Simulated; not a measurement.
**Polarisability and absorbance of two-dimensional BaPb2N2 (model structure)**

A sheet has no bulk dielectric constant, so the results for BaPb2N2 (model structure) are given per area. The structure is a model built here, which may or may not match a known phase.

Method: DFT, PBE, plane-wave PAW, default files, scalar-relativistic, independent-particle optical response without local fields.

## (1) The starting structure

The cell holds 5 atoms: 2 Pb, 1 Ba and 2 N. Its edges and angles: a = 3.685 Å, b = 3.685 Å, c = 35.747 Å, α = 90.0°, β = 90.0°, γ = 120.0°. All Sr replaced by Ba in a single layer of SrPb2N2. Vacuum lies along c. The height across the vacuum is the one that the program set for its solve, not the one typed.

As a file:

```cif
data_structure
_symmetry_space_group_name_H-M 'P 1'
_symmetry_Int_Tables_number 1
_cell_length_a 3.6849
_cell_length_b 3.6849
_cell_length_c 35.7471
_cell_angle_alpha 90.000
_cell_angle_beta 90.000
_cell_angle_gamma 120.000
_cell_volume 420.37
loop_
_atom_site_label
_atom_site_type_symbol
_atom_site_fract_x
_atom_site_fract_y
_atom_site_fract_z
_atom_site_occupancy
Pb1 Pb 0.00000 0.00000 0.22147 1
Pb2 Pb 0.33333 0.66667 0.38858 1
Ba3 Ba 0.66667 0.33333 0.30502 1
N4 N 0.00000 0.00000 0.35206 1
N5 N 0.33333 0.66667 0.25799 1
```

## (2) Relaxation

The structure was built or cut out here, so it is relaxed before any spectrum is computed.

This step: DFT, PBE, plane-wave PAW, default files, scalar-relativistic, relaxation.

File input.yaml:

```yaml
crystal:
  lattice:
    - [3.68494576, 0.0, 0.0]
    - [-1.84247289, 3.19125664, 0.0]
    - [0.0, 0.0, 21.80736046]
  atoms:
    - { symbol: Pb, position: [0.0, 0.0, 0.36303825] }
    - { symbol: Pb, position: [0.33333333, 0.66666667, 0.63696175] }
    - { symbol: Ba, position: [0.66666667, 0.33333333, 0.5] }
    - { symbol: "N", position: [0.0, 0.0, 0.57709812] }
    - { symbol: "N", position: [0.33333333, 0.66666667, 0.42290188] }
  periodic: [true, true, false]
kpoints:
  mp_grid: { grid: [8, 8, 1] }
scf:
  occupations: { method: fermi_dirac, width: 0.05 }
hamiltonian:
  xc: pbe
  pseudopotentials: { kind: paw }
output:
  forces: true
  stress: true
relax:
  f_tol: 0.02
  max_steps: 50
  cell: {}
```

On the command line:

```
> dft run input.yaml --threads 4 --pin off --max-ram 8192MiB --backend cpu --events-out ev --progress --plain --runs-dir out
```

Numbers of over 12 decimals in the logs are rounded to 6 here.

What it wrote:

```text
Warning: crystal.periodic: the lattice vector that does not repeat stood 0.000° off the slab's normal, 21.807 Å along it as the deck builds it. The run solves the slab on a vector along the normal, 35.747 Å long, with every atom where it was (on the deck's vector they left 15.83 Å outside them, and the widest stretch free of ions among them is 1.68 Å). A fractional position that the run reports is one of the run's ce [...]
crystal.periodic: the lattice vector that does not repeat stood 0.000° off the slab's normal, 21.807 Å along it as the deck builds it. The run solves the slab on a vector along the normal, 35.747 Å long, with every atom where it was (on the deck's vector they left 15.83 Å outside them, and the widest stretch free of ions among them is 1.68 Å). A fractional position that the run reports is one of the run's cell, which [...]
Engine: dft, x86_64-unknown-linux-gnu
Pseudopotentials: kind: paw
Pseudopotential: Pb, paw, valence charge 14, recommended cutoff 420 eV (normal), Pb.paw
Pseudopotential: Ba, paw, valence charge 10, recommended cutoff 420 eV (normal), Ba.paw
Pseudopotential: N, paw, valence charge 5, recommended cutoff 420 eV (normal), N.paw
Functional definition: PBE
  parameter kappa = 0.804
  parameter beta = 0.066725
  exchange = pbe_x(kappa = kappa, mu = beta*pi^2/3)
  correlation = pbe_c(beta = beta)
Crystal: 5 atoms, lattice volume = 420.372 Å³
Basis set: ecut = 420 eV, 8231 PW (Γ), exchange–correlation on 50×50×480 points (8 copies of the dense FFT grid, shifted against one another)
Bands: 29, of which v1, the nominal top of the filled ones, is band 24 counted from 1 (23 counted from 0)
Symmetry: 12 space group operations
Space group: P-3m1 (ITA 164), of the structure as read, at distance tolerance 7.5e-5 Å
k-points: 10 of 64
Non-local potential: Pb, projectors of the file, l = 0: 2, l = 1: 2, l = 2: 2, l = 3: 2
Non-local potential: Ba, projectors of the file, l = 0: 3, l = 1: 2, l = 2: 2, l = 3: 2
Non-local potential: N, projectors of the file, l = 0: 2, l = 1: 2, l = 2: 1
PAW form: soft (Blöchl's): semilocal exchange-correlation on the pseudo side does not see the compensation charge
PAW one-centre angular grid: Pb, 590 points (default); XC on 64 Gauss nodes
PAW one-centre angular grid: Ba, 194 points (default); XC on 64 Gauss nodes
PAW one-centre angular grid: N, 110 points (default); XC on 64 Gauss nodes
Initial density: superposition of atomic densities (neutral atoms: chi_scale 0, normalization atom), corrected by the library's trained network
Initial wavefunctions: pseudopotential atomic-orbital guess
Functional: x = pbe(κ = 0.804, μ = 0.219515), c = pbe(β = 0.066725)
SCF iter   1: F=—  HF=-30530.263785 eV  |F-HF|=—  |Δ(HF+E_count)|=         —  Δρ=2.66e-3  dr2=4.26e-2  ethr=1.77e-3  ⟨swp⟩=15.6  Hψ=2283  notcnv=0
preconditioner: auto → Resta (q_TF=auto, 1.900 Å⁻¹)  ε∞=1.8  [insulator: Δε(μ)=1.324 eV  Ē_g=13.749 eV  σ=0.050 eV  W_gap=1.00  n_scr=20 (ndim 8)  ℏωp=12.3 eV  f_vac=0.713  D(μ)=0.00/eV (n_scr^D=0)  ε∞_Penn≈1.8  vacuum switching on, ρ_ref=1.4e-2 e/Å³]
SCF iter   2: F=—  HF=-30530.269152 eV  |F-HF|=—  |Δ(HF+E_count)|=   5.37e-3  Δρ=2.93e-3  dr2=8.60e-2  ethr=8.87e-5  ⟨swp⟩=3.7  Hψ=754  notcnv=0  defer=5
SCF iter   3: F=—  HF=-30530.259685 eV  |F-HF|=—  |Δ(HF+E_count)|=   9.47e-3  Δρ=7.71e-4  dr2=5.35e-3  ethr=8.87e-5  ⟨swp⟩=3.2  Hψ=421  notcnv=0  defer=5
SCF iter   4: F=—  HF=-30530.259873 eV  |F-HF|=—  |Δ(HF+E_count)|=   1.88e-4  Δρ=2.60e-4  dr2=3.41e-4  ethr=1.11e-5  ⟨swp⟩=3.3  Hψ=468  notcnv=0  defer=5
SCF iter   5: F=—  HF=-30530.260056 eV  |F-HF|=—  |Δ(HF+E_count)|=   1.84e-4  Δρ=6.68e-5  dr2=1.87e-5  ethr=7.10e-7  ⟨swp⟩=3.8  Hψ=682  notcnv=0  defer=5
SCF iter   6: F=—  HF=-30530.260132 eV  |F-HF|=—  |Δ(HF+E_count)|=   7.53e-5  Δρ=3.90e-5  dr2=1.43e-5  ethr=3.89e-8  ⟨swp⟩=3.1  Hψ=656  notcnv=0  defer=5
SCF iter   7: F=—  HF=-30530.260129 eV  |F-HF|=—  |Δ(HF+E_count)|=   2.78e-6  Δρ=1.03e-5  dr2=1.02e-6  ethr=2.98e-8  ⟨swp⟩=3.3  Hψ=662  notcnv=0  defer=5
SCF iter   8: F=-30530.260129 eV  HF=-30530.260129 eV  |F-HF|=2.26e-8  |Δ(HF+E_count)|=   7.10e-8  Δρ=2.58e-6  dr2=4.70e-8  ethr=2.08e-10  ⟨swp⟩=5.7  Hψ=1852  notcnv=0
SCF 1 converged in 8 iterations: F = -30530.260129 eV  dr2 = 4.70e-8
  greatest PAW one-centre occupation: 0.979 electrons in one spin orbital (limit 2), on the Pb atom at site 1 (counted from 0), in its partial waves of l = 2
relax step   1: F+E_penalty+E_count = -30530.26012887 eV  Δ(F+E_penalty+E_count) = +0.000e0 eV  max|allowed force component| = 6.878e-1 eV/Å  Δτ_max = 0.0000 Å  P = +0.974 N/m  Ω = 420.372 Å³  fix = [c, alpha, beta]  reactions: c +0.000 N/m  (8 SCF iters, dr2 threshold 1.00e-7 eV, accepted)
Crystal: 5 atoms, lattice volume = 425.656 Å³
Basis set: ecut = 420 eV, 8327 PW (Γ), exchange–correlation on 50×50×480 points (8 copies of the dense FFT grid, shifted against one another)
Initial density: handed on by an earlier stage of this run
Initial wavefunctions: those handed on with the density
iter 1 solved again at ethr=1.99e-3 eV; its pass at ethr=3.10e-3 eV (dr2=9.53e-1 eV) is discarded
SCF iter   1: F=—  HF=-30530.480210 eV  |F-HF|=—  |Δ(HF+E_count)|=         —  Δρ=7.91e-3  dr2=9.50e-1  ethr=1.99e-3  ⟨swp⟩=1.9  Hψ=2198  notcnv=0
preconditioner: auto → Resta (q_TF=auto, 1.896 Å⁻¹)  ε∞=1.8  [insulator: Δε(μ)=0.982 eV  Ē_g=13.773 eV  σ=0.050 eV  W_gap=1.00  n_scr=20 (ndim 8)  ℏωp=12.2 eV  f_vac=0.706  D(μ)=0.00/eV (n_scr^D=0)  ε∞_Penn≈1.8  vacuum switching on, ρ_ref=1.4e-2 e/Å³]
SCF iter   2: F=—  HF=-30530.320570 eV  |F-HF|=—  |Δ(HF+E_count)|=   1.60e-1  Δρ=2.75e-3  dr2=2.94e-1  ethr=1.98e-3  ⟨swp⟩=5.2  Hψ=729  notcnv=0  defer=3
SCF iter   3: F=—  HF=-30530.272092 eV  |F-HF|=—  |Δ(HF+E_count)|=   4.85e-2  Δρ=2.57e-3  dr2=3.55e-2  ethr=6.13e-4  ⟨swp⟩=4.3  Hψ=653  notcnv=0  defer=4
SCF iter   4: F=—  HF=-30530.270501 eV  |F-HF|=—  |Δ(HF+E_count)|=   1.59e-3  Δρ=1.52e-3  dr2=1.21e-2  ethr=7.40e-5  ⟨swp⟩=2.8  Hψ=510  notcnv=0  defer=4
SCF iter   5: F=—  HF=-30530.269207 eV  |F-HF|=—  |Δ(HF+E_count)|=   1.29e-3  Δρ=5.99e-4  dr2=1.11e-3  ethr=2.52e-5  ⟨swp⟩=2.6  Hψ=448  notcnv=0  defer=4
SCF iter   6: F=—  HF=-30530.269257 eV  |F-HF|=—  |Δ(HF+E_count)|=   5.05e-5  Δρ=1.28e-4  dr2=1.64e-4  ethr=2.31e-6  ⟨swp⟩=2.9  Hψ=589  notcnv=0  defer=4
SCF iter   7: F=—  HF=-30530.269311 eV  |F-HF|=—  |Δ(HF+E_count)|=   5.39e-5  Δρ=2.45e-5  dr2=5.19e-6  ethr=3.42e-7  ⟨swp⟩=3.2  Hψ=583  notcnv=0  defer=4
SCF iter   8: F=-30530.269312 eV  HF=-30530.269312 eV  |F-HF|=5.27e-9  |Δ(HF+E_count)|=   1.13e-6  Δρ=4.86e-6  dr2=1.19e-7  ethr=1.04e-9  ⟨swp⟩=6.2  Hψ=1957  notcnv=0
SCF 2 converged in 8 iterations: F = -30530.269312 eV  dr2 = 1.19e-7
relax step   2: F+E_penalty+E_count = -30530.26931225 eV  Δ(F+E_penalty+E_count) = -9.183e-3 eV  max|allowed force component| = 6.843e-1 eV/Å  Δτ_max = 0.1946 Å  P = -0.487 N/m  Ω = 425.656 Å³  energy of the carried Pulay correction = -1.464e-3 eV  fix = [c, alpha, beta]  reactions: c -0.000 N/m  (8 SCF iters, dr2 threshold 5.00e-7 eV, accepted)
Crystal: 5 atoms, lattice volume = 419.192 Å³
Basis set: ecut = 420 eV, 8183 PW (Γ), exchange–correlation on 50×50×480 points (8 copies of the dense FFT grid, shifted against one another)
iter 1 solved again at ethr=3.46e-4 eV; its pass at ethr=3.10e-3 eV (dr2=1.66e-1 eV) is discarded
SCF iter   1: F=—  HF=-30530.348316 eV  |F-HF|=—  |Δ(HF+E_count)|=         —  Δρ=2.41e-3  dr2=1.79e-1  ethr=3.46e-4  ⟨swp⟩=2.0  Hψ=2194  notcnv=0
preconditioner: auto → Resta (q_TF=auto, 1.901 Å⁻¹)  ε∞=1.8  [insulator: Δε(μ)=1.366 eV  Ē_g=13.684 eV  σ=0.050 eV  W_gap=1.00  n_scr=20 (ndim 8)  ℏωp=12.3 eV  f_vac=0.705  D(μ)=0.00/eV (n_scr^D=0)  ε∞_Penn≈1.8  vacuum switching on, ρ_ref=1.4e-2 e/Å³]
SCF iter   2: F=—  HF=-30530.344851 eV  |F-HF|=—  |Δ(HF+E_count)|=   3.47e-3  Δρ=3.10e-3  dr2=2.27e-1  ethr=3.46e-4  ⟨swp⟩=4.7  Hψ=702  notcnv=0
SCF iter   3: F=—  HF=-30530.318945 eV  |F-HF|=—  |Δ(HF+E_count)|=   2.59e-2  Δρ=1.16e-3  dr2=1.04e-2  ethr=3.46e-4  ⟨swp⟩=3.9  Hψ=644  notcnv=0  defer=5
SCF iter   4: F=—  HF=-30530.317242 eV  |F-HF|=—  |Δ(HF+E_count)|=   1.70e-3  Δρ=4.64e-4  dr2=6.42e-4  ethr=2.17e-5  ⟨swp⟩=2.9  Hψ=511  notcnv=0  defer=5
SCF iter   5: F=—  HF=-30530.317218 eV  |F-HF|=—  |Δ(HF+E_count)|=   2.42e-5  Δρ=1.71e-4  dr2=7.62e-5  ethr=1.34e-6  ⟨swp⟩=3.3  Hψ=614  notcnv=0  defer=5
SCF iter   6: F=—  HF=-30530.317274 eV  |F-HF|=—  |Δ(HF+E_count)|=   5.59e-5  Δρ=5.61e-5  dr2=1.74e-5  ethr=1.59e-7  ⟨swp⟩=2.9  Hψ=529  notcnv=0  defer=5
SCF iter   7: F=—  HF=-30530.317272 eV  |F-HF|=—  |Δ(HF+E_count)|=   1.76e-6  Δρ=1.29e-5  dr2=8.70e-7  ethr=3.62e-8  ⟨swp⟩=3.4  Hψ=553  notcnv=0  defer=5
SCF iter   8: F=-30530.317272 eV  HF=-30530.317272 eV  |F-HF|=2.76e-9  |Δ(HF+E_count)|=   3.82e-8  Δρ=2.38e-6  dr2=2.46e-8  ethr=1.04e-9  ⟨swp⟩=7.5  Hψ=1503  notcnv=0
SCF 3 converged in 8 iterations: F = -30530.317272 eV  dr2 = 2.46e-8
relax step   3: F+E_penalty+E_count = -30530.31727219 eV  Δ(F+E_penalty+E_count) = -4.796e-2 eV  max|allowed force component| = 2.463e-1 eV/Å  Δτ_max = 0.0615 Å  P = -0.125 N/m  Ω = 419.192 Å³  energy of the carried Pulay correction = +3.292e-4 eV  fix = [c, alpha, beta]  reactions: c -0.000 N/m  (8 SCF iters, dr2 threshold 5.00e-7 eV, accepted)
[...]
relax step   4: F+E_penalty+E_count = -30530.32621638 eV  Δ(F+E_penalty+E_count) = -8.944e-3 eV  max|allowed force component| = 2.062e-2 eV/Å  Δτ_max = 0.0527 Å  P = -0.068 N/m  Ω = 422.256 Å³  energy of the carried Pulay correction = -5.241e-4 eV  fix = [c, alpha, beta]  reactions: c -0.000 N/m  (7 SCF iters, dr2 threshold 5.00e-7 eV, accepted)
[...]
relax step   5: F+E_penalty+E_count = -30530.32653138 eV  Δ(F+E_penalty+E_count) = -3.150e-4 eV  max|allowed force component| = 1.468e-3 eV/Å  Δτ_max = 0.0045 Å  P = -0.003 N/m  Ω = 421.585 Å³  energy of the carried Pulay correction = -3.377e-4 eV  fix = [c, alpha, beta]  reactions: c -0.000 N/m  (6 SCF iters, dr2 threshold 2.66e-8 eV, accepted)
Initial wavefunctions: pseudopotential atomic-orbital guess (no wavefunctions were taken with the density)
iter 1 solved again at ethr=1.09e-5 eV; its pass at ethr=3.10e-3 eV (dr2=5.23e-3 eV) is discarded
SCF iter   1: F=—  HF=-30530.326804 eV  |F-HF|=—  |Δ(HF+E_count)|=         —  Δρ=7.01e-6  dr2=8.73e-8  ethr=1.09e-5  ⟨swp⟩=3.9  Hψ=3307  notcnv=0
eigensolver tolerance schedule: the retry pair's looser diagonalisation over-reported the residual by 59886.40 of it (diagonalisation noise at an unbounded share of the residual, at the tolerance the schedule requests for it); recorded, not acted on — ethr = c·dr2/N_el stays at c = 1.0e-1
preconditioner: auto → Resta (q_TF=auto, 1.899 Å⁻¹)  ε∞=1.8  [insulator: Δε(μ)=1.246 eV  Ē_g=13.740 eV  σ=0.050 eV  W_gap=1.00  n_scr=20 (ndim 8)  ℏωp=12.3 eV  f_vac=0.708  D(μ)=0.00/eV (n_scr^D=0)  ε∞_Penn≈1.8  vacuum switching on, ρ_ref=1.4e-2 e/Å³]
SCF iter   2: F=—  HF=-30530.326867 eV  |F-HF|=—  |Δ(HF+E_count)|=   6.29e-5  Δρ=3.45e-6  dr2=5.51e-8  ethr=1.82e-10  ⟨swp⟩=6.6  Hψ=1417  notcnv=0
SCF iter   3: F=—  HF=-30530.326871 eV  |F-HF|=—  |Δ(HF+E_count)|=   4.04e-6  Δρ=2.37e-6  dr2=1.38e-8  ethr=1.15e-10  ⟨swp⟩=2.2  Hψ=354  notcnv=0
SCF iter   4: F=—  HF=-30530.326874 eV  |F-HF|=—  |Δ(HF+E_count)|=   3.54e-6  Δρ=1.73e-6  dr2=1.42e-8  ethr=2.87e-11  ⟨swp⟩=3.5  Hψ=632  notcnv=0
SCF iter   5: F=—  HF=-30530.326877 eV  |F-HF|=—  |Δ(HF+E_count)|=   2.61e-6  Δρ=6.42e-7  dr2=1.64e-9  ethr=2.87e-11  ⟨swp⟩=2.6  Hψ=388  notcnv=0
SCF iter   6: F=—  HF=-30530.326877 eV  |F-HF|=—  |Δ(HF+E_count)|=   5.07e-7  Δρ=2.15e-7  dr2=8.79e-11  ethr=3.43e-12  ⟨swp⟩=3.3  Hψ=531  notcnv=0
SCF iter   7: F=-30530.326878 eV  HF=-30530.326878 eV  |F-HF|=9.54e-9  |Δ(HF+E_count)|=   1.88e-7  Δρ=3.85e-8  dr2=3.91e-12  ethr=1.00e-12  ⟨swp⟩=8.6  Hψ=2208  notcnv=0
SCF 6 converged in 7 iterations: F = -30530.326878 eV  dr2 = 3.91e-12
relax step   6: F+E_penalty+E_count = -30530.32687765 eV  Δ(F+E_penalty+E_count) = -3.463e-4 eV  max|allowed force component| = 1.460e-3 eV/Å  Δτ_max = 0.0000 Å  P = +0.003 N/m  Ω = 421.585 Å³  fix = [c, alpha, beta]  reactions: c +0.000 N/m  stress off target by 2.73e-3 N/m on what of the cell is left free  SCF on the basis re-selected at this cell (its energy is not comparable with the rows above)  (7 SCF iters)
basis re-selected at this cell: Δ(F+E_penalty+E_count) = -3.463e-4 eV, ΔP = +0.006 N/m vs the last step (what re-selecting the basis moved, of the pressure what is left beyond the Pulay correction that the steps carried, after the strain that the cell walked since its last selection, with what the two solves' SCF thresholds leave and, on support functions, any second-order correction that the steps lacked; it is no m [...]
SCF converged after 7 iterations
Free energy (F): -30530.326878 eV
Harris-Foulkes:  -30530.326878 eV  (|F-HF|=9.54e-9)
Internal energy: -30530.326877 eV  (E = F + TS)
E sigma→0 (E₀):  -30530.326877 eV
Entropy (-TS):   -0.000000 eV (-0.000 meV/atom)
Fermi energy:    -3.783909 eV
--- Per-component energies (eV) ---
  E_band       = -744.997081
  E_kinetic    = 1001.399207
  E_local      = -109503.625377  (includes V_loc(G=0)·N_el)
  E_nonlocal   = 849.505748
  E_hartree    = 54101.766455
  E_xc         = -729.453571
  E_vxc        = -552.834230  (∫ρ·V_xc dr)
  E_paw        = -26290.947272  (= ΣΔE_a)
  E_vpaw       = -742.975859  (= ΣTr[D̂ρ^β])
  E_aug_tail   = 0.000265  (compensation charges beyond the density's cutoff)
  E_ewald      = 50041.027668
  E_smearing   = -0.000000  (= −TS)
  E_closure    = -0.000000  (closes the sum)
  Σ components = -30530.326878   (vs F -30530.326878, Δ=0.00e0)
--- Forces (eV/Å), atoms counted from 1 ---
  atom   1  Pb     0.00000000     0.00000000    -0.00146033
  atom   2  Pb    -0.00000000    -0.00000000     0.00146033
  atom   3  Ba     0.00000000    -0.00000000     0.00000000
  atom   4  N      0.00000000     0.00000000     0.00005851
  atom   5  N      0.00000000    -0.00000000    -0.00005851
  max |Σ_I F_I| component: 2.54e-17 eV/Å
--- 2D stress c σ (N/m, compression-positive) ---
        0.002725      -0.000000      -0.000000
       -0.000000       0.002725       0.000000
       -0.000000       0.000000       0.000000
  P = ½ c Tr σ = 0.0027 N/m
--- Relaxed structure (5 steps of the walk, 5 accepted, 1 SCFs on fresh bases) ---
  F+E_penalty+E_count = -30530.32687765 eV   max|allowed force component| = 1.460e-3 eV/Å   (the final SCF, on the basis selected at the relaxed cell)
  cell:  # Å, volume = 421.5849 Å³
    - [3.690259, 5.7818268694948946e-9, 0]
    - [-1.845129, 3.195858, 0]
    - [0, 0, 35.747097]
  atoms:
    - { symbol: Pb, position: [-6.502588392820724e-17, -3.56672814577187e-17, 0.219737] }
    - { symbol: Pb, position: [0.333333, 0.666667, 0.390308] }
    - { symbol: Ba, position: [0.666667, 0.333333, 0.305023] }
    - { symbol: N, position: [-6.430412719927202e-17, -3.934685224791663e-17, 0.355080] }
    - { symbol: N, position: [0.333333, 0.666667, 0.254965] }
```

The job ended after 20 s (4 threads of Intel Xeon Platinum 8259CL at 2.50GHz (Skylake/Cascade Lake), shared host; peak memory 0.9 GiB; 63 s of CPU time).

With the open boundary the program solves in a cell lengthened to 35.7 Å along the normal; volumes below are of that cell.

The steps of the relaxation:

| step | energy less that of the first step (eV) | largest force component (eV/Å) | volume (Å³) |
| --- | --- | --- | --- |
| 1 | 0.0000 | 0.6878 | 420.37 |
| 2 | -0.0092 | 0.6843 | 425.66 |
| 3 | -0.0571 | 0.2463 | 419.19 |
| 4 | -0.0661 | 0.0206 | 422.26 |
| 5 | -0.0664 | 0.0015 | 421.58 |
| 6* | -0.0667 | 0.0015 | 421.58 |

Relaxation steps marked * repeat the geometry before them on a plane-wave basis chosen anew for their cell, so energy and pressure can jump there.

Forces are held to the 12 operations that the run works with; a distortion that breaks them can't arise in this run.

| cell as run | before | after | change |
| --- | --- | --- | --- |
| a (Å) | 3.685 | 3.690 | +0.1 % |
| b (Å) | 3.685 | 3.690 | +0.1 % |

The atoms that moved most (Å, along periodic axes as changes of fractional coordinates times the final cell, across vacuum about the mean position):

| atom | dx | dy | dz | length |
| --- | --- | --- | --- | --- |
| N5 | 0.000 | 0.000 | -0.108 | 0.108 |
| N4 | 0.000 | 0.000 | 0.108 | 0.108 |
| Pb2 | 0.000 | 0.000 | 0.062 | 0.062 |
| Pb1 | 0.000 | 0.000 | -0.062 | 0.062 |

Final coordinates:

```cif
data_structure
_symmetry_space_group_name_H-M 'P 1'
_symmetry_Int_Tables_number 1
_cell_length_a 3.6903
_cell_length_b 3.6903
_cell_length_c 35.7471
_cell_angle_alpha 90.000
_cell_angle_beta 90.000
_cell_angle_gamma 120.000
_cell_volume 421.58
loop_
_atom_site_label
_atom_site_type_symbol
_atom_site_fract_x
_atom_site_fract_y
_atom_site_fract_z
_atom_site_occupancy
Pb1 Pb 0.00000 0.00000 0.21974 1
Pb2 Pb 0.33333 0.66667 0.39031 1
Ba3 Ba 0.66667 0.33333 0.30502 1
N4 N 0.00000 0.00000 0.35508 1
N5 N 0.33333 0.66667 0.25497 1
```

The relaxation ends with a largest force component of 0.0015 eV/Å.

[end of part 1 of 2]

[Logs are printed without paths, hosts, clocks, repeated set-up lines and the standing remarks that a program may print on its own settings, such as how far it seeks lower states.]

[Hosts, paths, dates, database ids (printed as entryN), source tags and the programs' standing remarks are cut or masked in the printed files.]
